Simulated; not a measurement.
## SrO (Fm-3m):Cs_Sr, thermodynamic levels from a 54-atom cell

Charge states of Cs_Sr in SrO (Fm-3m), set against the band edges. Model: a cell of 54 host atoms with 1 Sr taken out and 1 Cs put in.

Method: place-levels on r2SCAN runs: charge-transition levels and formation energies with image-charge correction and potential alignment at the atomic sites; PAW set soft_1.

### 1. Starting point

The cell holds 54 atoms: 26 Sr, 27 O and 1 Cs. Cell: a = 10.947 Å, b = 10.947 Å, c = 10.947 Å, α = 60.0°, β = 60.0°, γ = 60.0°. It derives from SrO (space group Fm-3m). Nearest the centre at fractional (0.500, 0.500, 0.500): Cs27 at 0.00 Å, O30 at 2.58 Å, O36 at 2.58 Å, O52 at 2.58 Å, O48 at 2.58 Å, O46 at 2.58 Å, O34 at 2.58 Å, Sr11 at 3.65 Å.

The host's dielectric constants go in as inputs: 3.86 for the electrons alone, 21.43 with the ions, computed on the host (DFPT, PBEsol, on the r2SCAN cell), and a cell off the functional's own equilibrium shifts the ionic part.

The cell's shortest repeat is 10.9 Å.

### 2. Charge states

Levels follow from differences of total energies between charge states, each relaxed by itself.

Random displacements of about 0.05 Å break the site symmetry at the start, so that the relaxation can reach a distorted minimum if there is one. Forces are taken at one point at (¼, ¼, ¼). The cell holds 1 electron more than the neutral one, with a uniform background that keeps it neutral on the whole.

The sampling was tested on the host first: at the k-points planned (1x1x1 shifted 0.25 0.25 0.25) its energy lies 0.003 eV an atom from the dense-mesh value, under the bound of 0.02 eV set for this test; that bounds the host's error, not the defect's.

One of the inputs; charge, spin and start change from state to state.

The input, qm1.relax/input.yaml:

```yaml
crystal:
  lattice:
    - [0.0, 7.74040792, 7.74040792]
    - [7.74040792, 0.0, 7.74040792]
    - [7.74040792, 7.74040792, 0.0]
  atoms:
    - { symbol: Sr, position: [0.16666667, 0.16666667, 0.16666667] }
    - { symbol: O, position: [0.0, 0.0, 0.0] }
[... 6 atom lines left out ...]
    - { symbol: Sr, position: [0.16666667, 0.5, 0.5] }
[... 1 atom line left out ...]
    - { symbol: Sr, position: [0.16666667, 0.5, 0.83333333] }
[... 3 atom lines left out ...]
    - { symbol: Sr, position: [0.16666667, 0.83333333, 0.5] }
[... 2 atom lines left out ...]
    - { symbol: O, position: [0.0, 0.66666667, 0.66666667] }
[... 2 atom lines left out ...]
    - { symbol: Sr, position: [0.5, 0.16666667, 0.5] }
[... 1 atom line left out ...]
    - { symbol: Sr, position: [0.5, 0.16666667, 0.83333333] }
[... 1 atom line left out ...]
    - { symbol: Sr, position: [0.5, 0.5, 0.16666667] }
[... 1 atom line left out ...]
    - { symbol: Cs, position: [0.5, 0.5, 0.5] }
[... 1 atom line left out ...]
    - { symbol: Sr, position: [0.5, 0.5, 0.83333333] }
    - { symbol: O, position: [0.33333333, 0.33333333, 0.66666667] }
    - { symbol: Sr, position: [0.5, 0.83333333, 0.16666667] }
[... 1 atom line left out ...]
    - { symbol: Sr, position: [0.5, 0.83333333, 0.5] }
    - { symbol: O, position: [0.33333333, 0.66666667, 0.33333333] }
[... 1 atom line left out ...]
    - { symbol: O, position: [0.33333333, 0.66666667, 0.66666667] }
[... 2 atom lines left out ...]
    - { symbol: Sr, position: [0.83333333, 0.16666667, 0.5] }
[... 3 atom lines left out ...]
    - { symbol: Sr, position: [0.83333333, 0.5, 0.16666667] }
[... 1 atom line left out ...]
    - { symbol: Sr, position: [0.83333333, 0.5, 0.5] }
    - { symbol: O, position: [0.66666667, 0.33333333, 0.33333333] }
[... 1 atom line left out ...]
    - { symbol: O, position: [0.66666667, 0.33333333, 0.66666667] }
[... 3 atom lines left out ...]
    - { symbol: O, position: [0.66666667, 0.66666667, 0.33333333] }
[... 1 atom line left out ...]
    - { symbol: O, position: [0.66666667, 0.66666667, 0.66666667] }
  host:
    repeats: [3, 3, 3]
    atoms:
      - { symbol: Sr, position: [0.5, 0.5, 0.5] }
      - { symbol: O, position: [0.0, 0.0, 0.0] }
total_charge: -1
basis:
  ecutwfc: 500
  xc_grid: 2
hamiltonian:
  xc: r2scan
  pseudopotentials: { kind: paw, paw: { folder: soft_1 } }
kpoints:
  mp_grid: { grid: [1, 1, 1], shift: [0.25, 0.25, 0.25] }
scf:
  occupations: { method: fixed }
  max_iter: 60
output:
  forces: true
  charged_corrections:
    epsilon: 3.86
    static_epsilon: 21.43
    defect_position: [0.5, 0.5, 0.5]
relax:
  f_tol: 0.02
  max_steps: 80
  random_displacement: { amplitude: 0.05, seed: 7611 }
checkpoint:
  write: "../qm1.relax.run"
  compress: false
  write_wavefunctions: true
  write_every: 100000
```

Run with:

```sh
> dft run input.yaml --threads 4 --pin off --max-ram 15073MiB --backend cpu --events-out ev --progress --plain --runs-dir out
```

The relaxed structure is kept and the sampling changed to a 2×2×2 shifted mesh.

The run of this state that the levels use, under r2SCAN:

The input, qm1.point/input.yaml:

```yaml
crystal:
  checkpoint: "../qm1.relax.run"
  host: checkpoint
total_charge: -1
basis:
  ecutwfc: 500
  xc_grid: 2
hamiltonian:
  xc: r2scan
  pseudopotentials: { kind: paw, paw: { folder: soft_1 } }
kpoints:
  mp_grid: { grid: [2, 2, 2], shift: [0.5, 0.5, 0.5] }
scf:
  occupations: { method: fermi_dirac, width: 0.01 }
  max_iter: 60
output:
  forces: true
  eigenvalues: true
  charged_corrections:
    epsilon: 3.86
    static_epsilon: 21.43
    defect_position: [0.5, 0.5, 0.5]
  eigenstates: { localisation: true }
  populations: true
  band_densities: [{ bands: [v1, v1] }, { bands: [c1, c1] }]
  write_density: true
  write_potential: true
  volumetric_format: npy
  elf: true
checkpoint:
  read: "../qm1.relax.run"
  write: "../qm1.point.run"
  compress: false
  write_wavefunctions: false
  write_every: 100000
```

Relaxations under r2SCAN at one point at (¼, ¼, ¼); times on 4 threads of Arm Neoverse V2, shared host:

```
charge  moment (μB)  occupations        outcome  steps  largest displacement against the far atoms (Å)     time
    −1            0        fixed      converged      5                                            0.23     92 s
     0            1        fixed      converged      6                                            0.21  6.7 min
    +1            0        fixed  not converged      -                                               -     65 s
    +1            0  fermi-dirac      converged      4                                            0.20  2.7 min
    +1            2        fixed      converged      7                                            0.18  7.6 min
```

Single points under r2SCAN at a 2×2×2 shifted mesh; times on 4 threads of Arm Neoverse V2, shared host:

```
charge  moment (μB)  occupations    outcome     time
    −1            0  fermi-dirac  converged  1.9 min
     0            1  fermi-dirac  converged  6.3 min
    +1            0  fermi-dirac  converged  2.4 min
    +1            2  fermi-dirac  converged  6.6 min
```

Distances (Å) from Cs27 to the nearest atoms after relaxation with r2SCAN:

```
charge  moment (μB)      1.      2.      3.      4.      5.      6.
    −1            0  O 2.81  O 2.81  O 2.81  O 2.81  O 2.82  O 2.82
     0            1  O 2.79  O 2.79  O 2.79  O 2.79  O 2.79  O 2.79
    +1            0  O 2.78  O 2.78  O 2.78  O 2.78  O 2.78  O 2.78
    +1            2  O 2.75  O 2.76  O 2.76  O 2.76  O 2.76  O 2.76
```

### 3. place-levels, r2SCAN

A charged cell interacts with its images and the background, and its potential has another zero than the host's. place-levels removes the first by a point-charge model, screened by the static dielectric constant since the ions have relaxed around the charge, and the second by comparing potentials at atoms far from the defect.

The host is a run of the defect-free crystal in the same cutoffs, grids and k-points, so that basis and sampling errors cancel in part in the differences. Its band edges come from a run of the primitive cell that searches the zone for them. Chemical potentials are energies per atom of Sr (fcc) and Cs (bcc), run with the same functional and cutoff.

The input, levels.point.yaml:

```yaml
host:
  run: host.point.run
  levels_from: { run: edges.point.run }
states: [qm1.point.run, q0_M1.point.run, qp1.point.run, qp1_M2.point.run]
geometry_from:
  qm1.point.run: qm1.relax.run
  q0_M1.point.run: q0_M1.relax.run
  qp1.point.run: qp1.relax_smeared.run
  qp1_M2.point.run: qp1_M2.relax.run
chemical_potentials:
  Sr:
    energy: -3555.131429
    dataset: "<sha256 of the dataset>"
  Cs:
    energy: -5686.056881
    dataset: "<sha256 of the dataset>"
epsilon: 3.86
static_epsilon: 21.43
vertical:
  - { from: qm1.point.run, to: qm1.point_neutral.run }
  - { from: qp1.point.run, to: qp1.point_neutral.run }
  - { from: qp1_M2.point.run, to: qp1_M2.point_neutral.run }
```

Run with:

```sh
> dft place-levels levels.point.yaml -- --threads 4 --pin off --max-ram 15073MiB
```

Numbers of over 12 decimals in the logs are rounded to 6 here.

Log:

```text
[... repeated set-up lines and file paths are left out, and long positions are rounded to six places ...]
(+1/0) 0.083 eV above the valence edge, 3.716 eV under the conduction edge
(0/-1) 0.420 eV above the valence edge, 3.379 eV under the conduction edge
formation energy of charge +1: +5.627 eV with the Fermi level at the valence edge
formation energy of charge 0: +5.710 eV with the Fermi level at the valence edge
formation energy of charge -1: +6.129 eV with the Fermi level at the valence edge
vertical -1 to 0: no energy, since no alignment is typed
  the change from vertical[0].from (qm1.point.run) to vertical[0].to (qm1.point_neutral.run): by its potential at epsilon 3.86 it stands at 0.499 0.501 0.500, with an rms radius of about 4.0 Å (2.3 2.3 2.3 Å across the planes of the cell's vectors); [...]
vertical +1 to 0: no energy, since no alignment is typed
  the change from vertical[1].from (qp1.point.run) to vertical[1].to (qp1.point_neutral.run): by its potential at epsilon 3.86 it stands at 0.498 0.501 0.500, with an rms radius of about 5.6 Å (3.2 3.2 3.2 Å across the planes of the cell's vectors); [...]
vertical +1 to 0: no energy, since no alignment is typed
  the change from vertical[2].from (qp1_M2.point.run) to vertical[2].to (qp1_M2.point_neutral.run): by its potential at epsilon 3.86 it stands at 0.501 0.500 0.500, with an rms radius of about 3.7 Å (2.2 2.2 2.2 Å across the planes of the cell's vectors); [...]
  edges by r2scan of host.levels_from (edges.point.run), its mesh sampled to repeats of 32.84 Å (the valence edge +0.086 eV and the conduction edge -0.223 eV from those of the host's own run), gap 3.799 eV; the host is sampled to repeats of 21.89 Å
  the defect's cells are sampled to repeats of 21.89 Å, like sampling
  charge +1: -113563.7615 eV with its correction of +0.178 eV, at epsilon 21.43, aligned at sites: +0.0786 eV, mean over 21 atomic sites at or beyond 5.47 Å from the defect at [0.5000, 0.5000, 0.5000], with +0.000000 for the charge's moments and without [...]
  states[3] (qp1_M2.point.run): levels filled in part (TS 0.016 eV): its energy is of no whole electron's
  charge 0: +0.000 eV for its dipole among its images, +0.000 omitted
  states[1] (q0_M1.point.run): levels filled in part (TS 0.017 eV): its energy is of no whole electron's
  charge -1: -113548.2271 eV with its correction of +0.041 eV, at epsilon 21.43, aligned at sites: +0.0581 eV, mean over 21 atomic sites at or beyond 5.47 Å from the defect at [0.5000, 0.5000, 0.5000], with -0.000000 for the charge's moments and without [...]
  charge +1: states[2] (qp1.point.run) stands 0.301 eV higher, with a moment of 0.00 μB against 2.00
  states[2] (qp1.point.run): levels filled in part (TS 0.040 eV): its energy is of no whole electron's
  of states[3] (qp1_M2.point.run): it parts from the run at its places by a charge that spreads by about 2.2 Å along one vector (1.5 Å or more is wide), by its potential at epsilon 3.86, taken for that of held ions (one typed too small widens it), where the [...]
  of states[1] (q0_M1.point.run): its alignment with the host at atomic sites is doubtful: the cell is too small to show whether the defect's potential has decayed: take a larger one; stability_check_not_made
  of states[0] (qm1.point.run): it parts from the run at its places by a charge that spreads by about 2.3 Å along one vector (1.5 Å or more is wide), by its potential at epsilon 3.86, taken for that of held ions (one typed too small widens it), where the cell [...]
  of states[2] (qp1.point.run): it parts from the run at its places by a charge that spreads by about 3.2 Å along one vector (1.5 Å or more is wide), by its potential at epsilon 3.86, taken for that of held ions (one typed too small widens it), where the cell [...]
  of vertical[0].from (qm1.point.run): it parts from the run at its places by a charge that spreads by about 2.3 Å along one vector (1.5 Å or more is wide), by its potential at epsilon 3.86, taken for that of held ions (one typed too small widens it), where [...]
  vertical[0].to (qm1.point_neutral.run): levels filled in part (TS 0.018 eV): its energy is of no whole electron's
  of vertical[0].to (qm1.point_neutral.run): stability_check_not_made
  vertical[1].from (qp1.point.run): levels filled in part (TS 0.040 eV): its energy is of no whole electron's
  of vertical[1].from (qp1.point.run): it parts from the run at its places by a charge that spreads by about 3.2 Å along one vector (1.5 Å or more is wide), by its potential at epsilon 3.86, taken for that of held ions (one typed too small widens it), where [...]
  vertical[1].to (qp1.point_neutral.run): levels filled in part (TS 0.018 eV): its energy is of no whole electron's
  of vertical[1].to (qp1.point_neutral.run): stability_check_not_made
  vertical[2].from (qp1_M2.point.run): levels filled in part (TS 0.016 eV): its energy is of no whole electron's
  of vertical[2].from (qp1_M2.point.run): stability_check_not_made; [...]
  vertical[2].to (qp1_M2.point_neutral.run): levels filled in part (TS 0.017 eV): its energy is of no whole electron's
  of vertical[2].to (qp1_M2.point_neutral.run): it set out from the moments of a save, which an earlier run chose (saved_moments_taken); stability_check_not_made
```

Elapsed: 0.43 s, on 4 threads of Arm Neoverse V2, shared host.

Levels between the charges placed, in eV above the valence top:

```
        gap (eV)  (+1/0)  (0/−1)
r2SCAN      3.80    0.08    0.42
```

Corrections by state:

```
charge  moment (μB)  image terms and alignment (eV)  band filling (eV)  ε used  over the lowest of its charge, as the program ranks them, band filling apart (eV)
    +1          2.0                           0.178                  -   21.43                                                                              0.000
     0          1.0                           0.000                  -       -                                                                              0.000
    −1          0.0                           0.041                  -   21.43                                                                              0.000
    +1          0.0                           0.119                  -   21.43                                                                              0.301
```

The charged structures listed were also run neutral, and place-levels reads from each pair, by the potential or the spins, how wide the charge is by which they differ; that can be the carrier of either run.

```
charge  rms radius (Å)  spread where it is widest against the cell (Å)  wide from (Å)  reading
    +1             3.7                                            2.17           1.55     wide
    −1             4.0                                            2.33           1.55     wide
```

The neutral runs of these pairs need not share the spin of the lowest neutral state, and very wide values only mean spread over the cell.

From the program's caveats on the states, each cut to its opening words:

- charge +1 (2 μB): it parts from the run at its places by a charge that spreads by about 2.2 Å along one vector (1.5 Å or more is wide), by its potential at epsilon 3.86, taken [...]
- charge +1 (2 μB), 0 (1 μB), −1, +1: its alignment with the host at atomic sites is doubtful: the cell is too small to show whether the defect's potential has decayed: take a larger one
- charge +1 (2 μB), 0 (1 μB): flagged: stability check not made
- charge −1: it parts from the run at its places by a charge that spreads by about 2.3 Å along one vector (1.5 Å or more is wide), by its potential at epsilon 3.86, taken [...]
- charge +1: it parts from the run at its places by a charge that spreads by about 3.2 Å along one vector (1.5 Å or more is wide), by its potential at epsilon 3.86, taken [...]

Chemical potentials of the elements' reference phases, run alike. Formation energy by charge state (elemental references; gap 3.80 eV):

```
charge  at valence top (eV)  at conduction bottom (eV)  correction included (eV)
    +1                 5.63                       9.43                      0.18
     0                 5.71                       5.71                      0.00
    −1                 6.13                       2.33                      0.04
```

| Fermi level (eV) | lowest formation energy (eV) |
| --- | --- |
| 0.00 | 5.63 |
| 0.35 | 5.71 |
| 0.69 | 5.44 |
| 1.04 | 5.09 |
| 1.38 | 4.75 |
| 1.73 | 4.40 |
| 2.07 | 4.06 |
| 2.42 | 3.71 |
| 2.76 | 3.37 |
| 3.11 | 3.02 |
| 3.45 | 2.68 |
| 3.80 | 2.33 |

### 4. What came out

| Item | Value |
| --- | --- |
| gap of the host | 3.80 eV (r2SCAN) |
| level (plus 1/0) | 0.08 eV above the valence top |
| level (0/minus 1) | 0.42 eV above the valence top |
| lowest of the charges placed, just above the valence top (0.02 eV) | +1 |
| lowest of the charges placed, just below the conduction bottom (0.02 eV) | −1 |
| lowest formation energy at mid-gap of the charges run, elemental references | 4.23 eV |

In words: Of the charges placed (−1, 0 and +1), the lowest changes at 0.08 eV (+1/0) and 0.42 eV (0/−1) above the valence top, in a gap of 3.80 eV. (+1/0) lies nearer to a band edge than the share of the finite-size correction in it (0.18 eV), and that correction holds for a localised charge alone. (+1/0) lies 0.08 eV from a band edge, less than the doubt on such levels. Charges above +1 and below −1 were not placed, so these runs say nothing of levels that involve them. States placed: +1 at 2 μB and 0 μB; 0 at 1 μB; −1 at 0 μB. Other spin states or structures, where not listed, weren't placed. Cs is taken at its element; compounds, which aren't counted here, bound the chemical potentials and would shift these formation energies. The program doubts the alignment of potentials for at least one state, a sign that the cell is small. Limits: r2SCAN makes the gap too small and tends to spread out bound carriers; where a gas molecule sets a chemical potential or the host's formation energy, its binding is uncorrected; spin–orbit coupling, which can matter with heavy atoms, is left out.

[Logs are printed without paths, hosts, clocks, repeated set-up lines and the standing remarks that a program may print on its own settings, such as how far it seeks lower states.]

[Hosts, paths, dates, database ids (printed as entryN), source tags and the programs' standing remarks are cut or masked in the printed files.]

[Where a table of states has a column of steps, it counts the stored structures, which are thinned; the runs took as many ionic steps or more.]

[A defect's name tells the site on which it was built; relaxed atoms can leave that site.]

[For some hosts the program warned that the k-mesh of the response run may be too coarse for force constants and the static dielectric constant; such warnings are not shown here.]
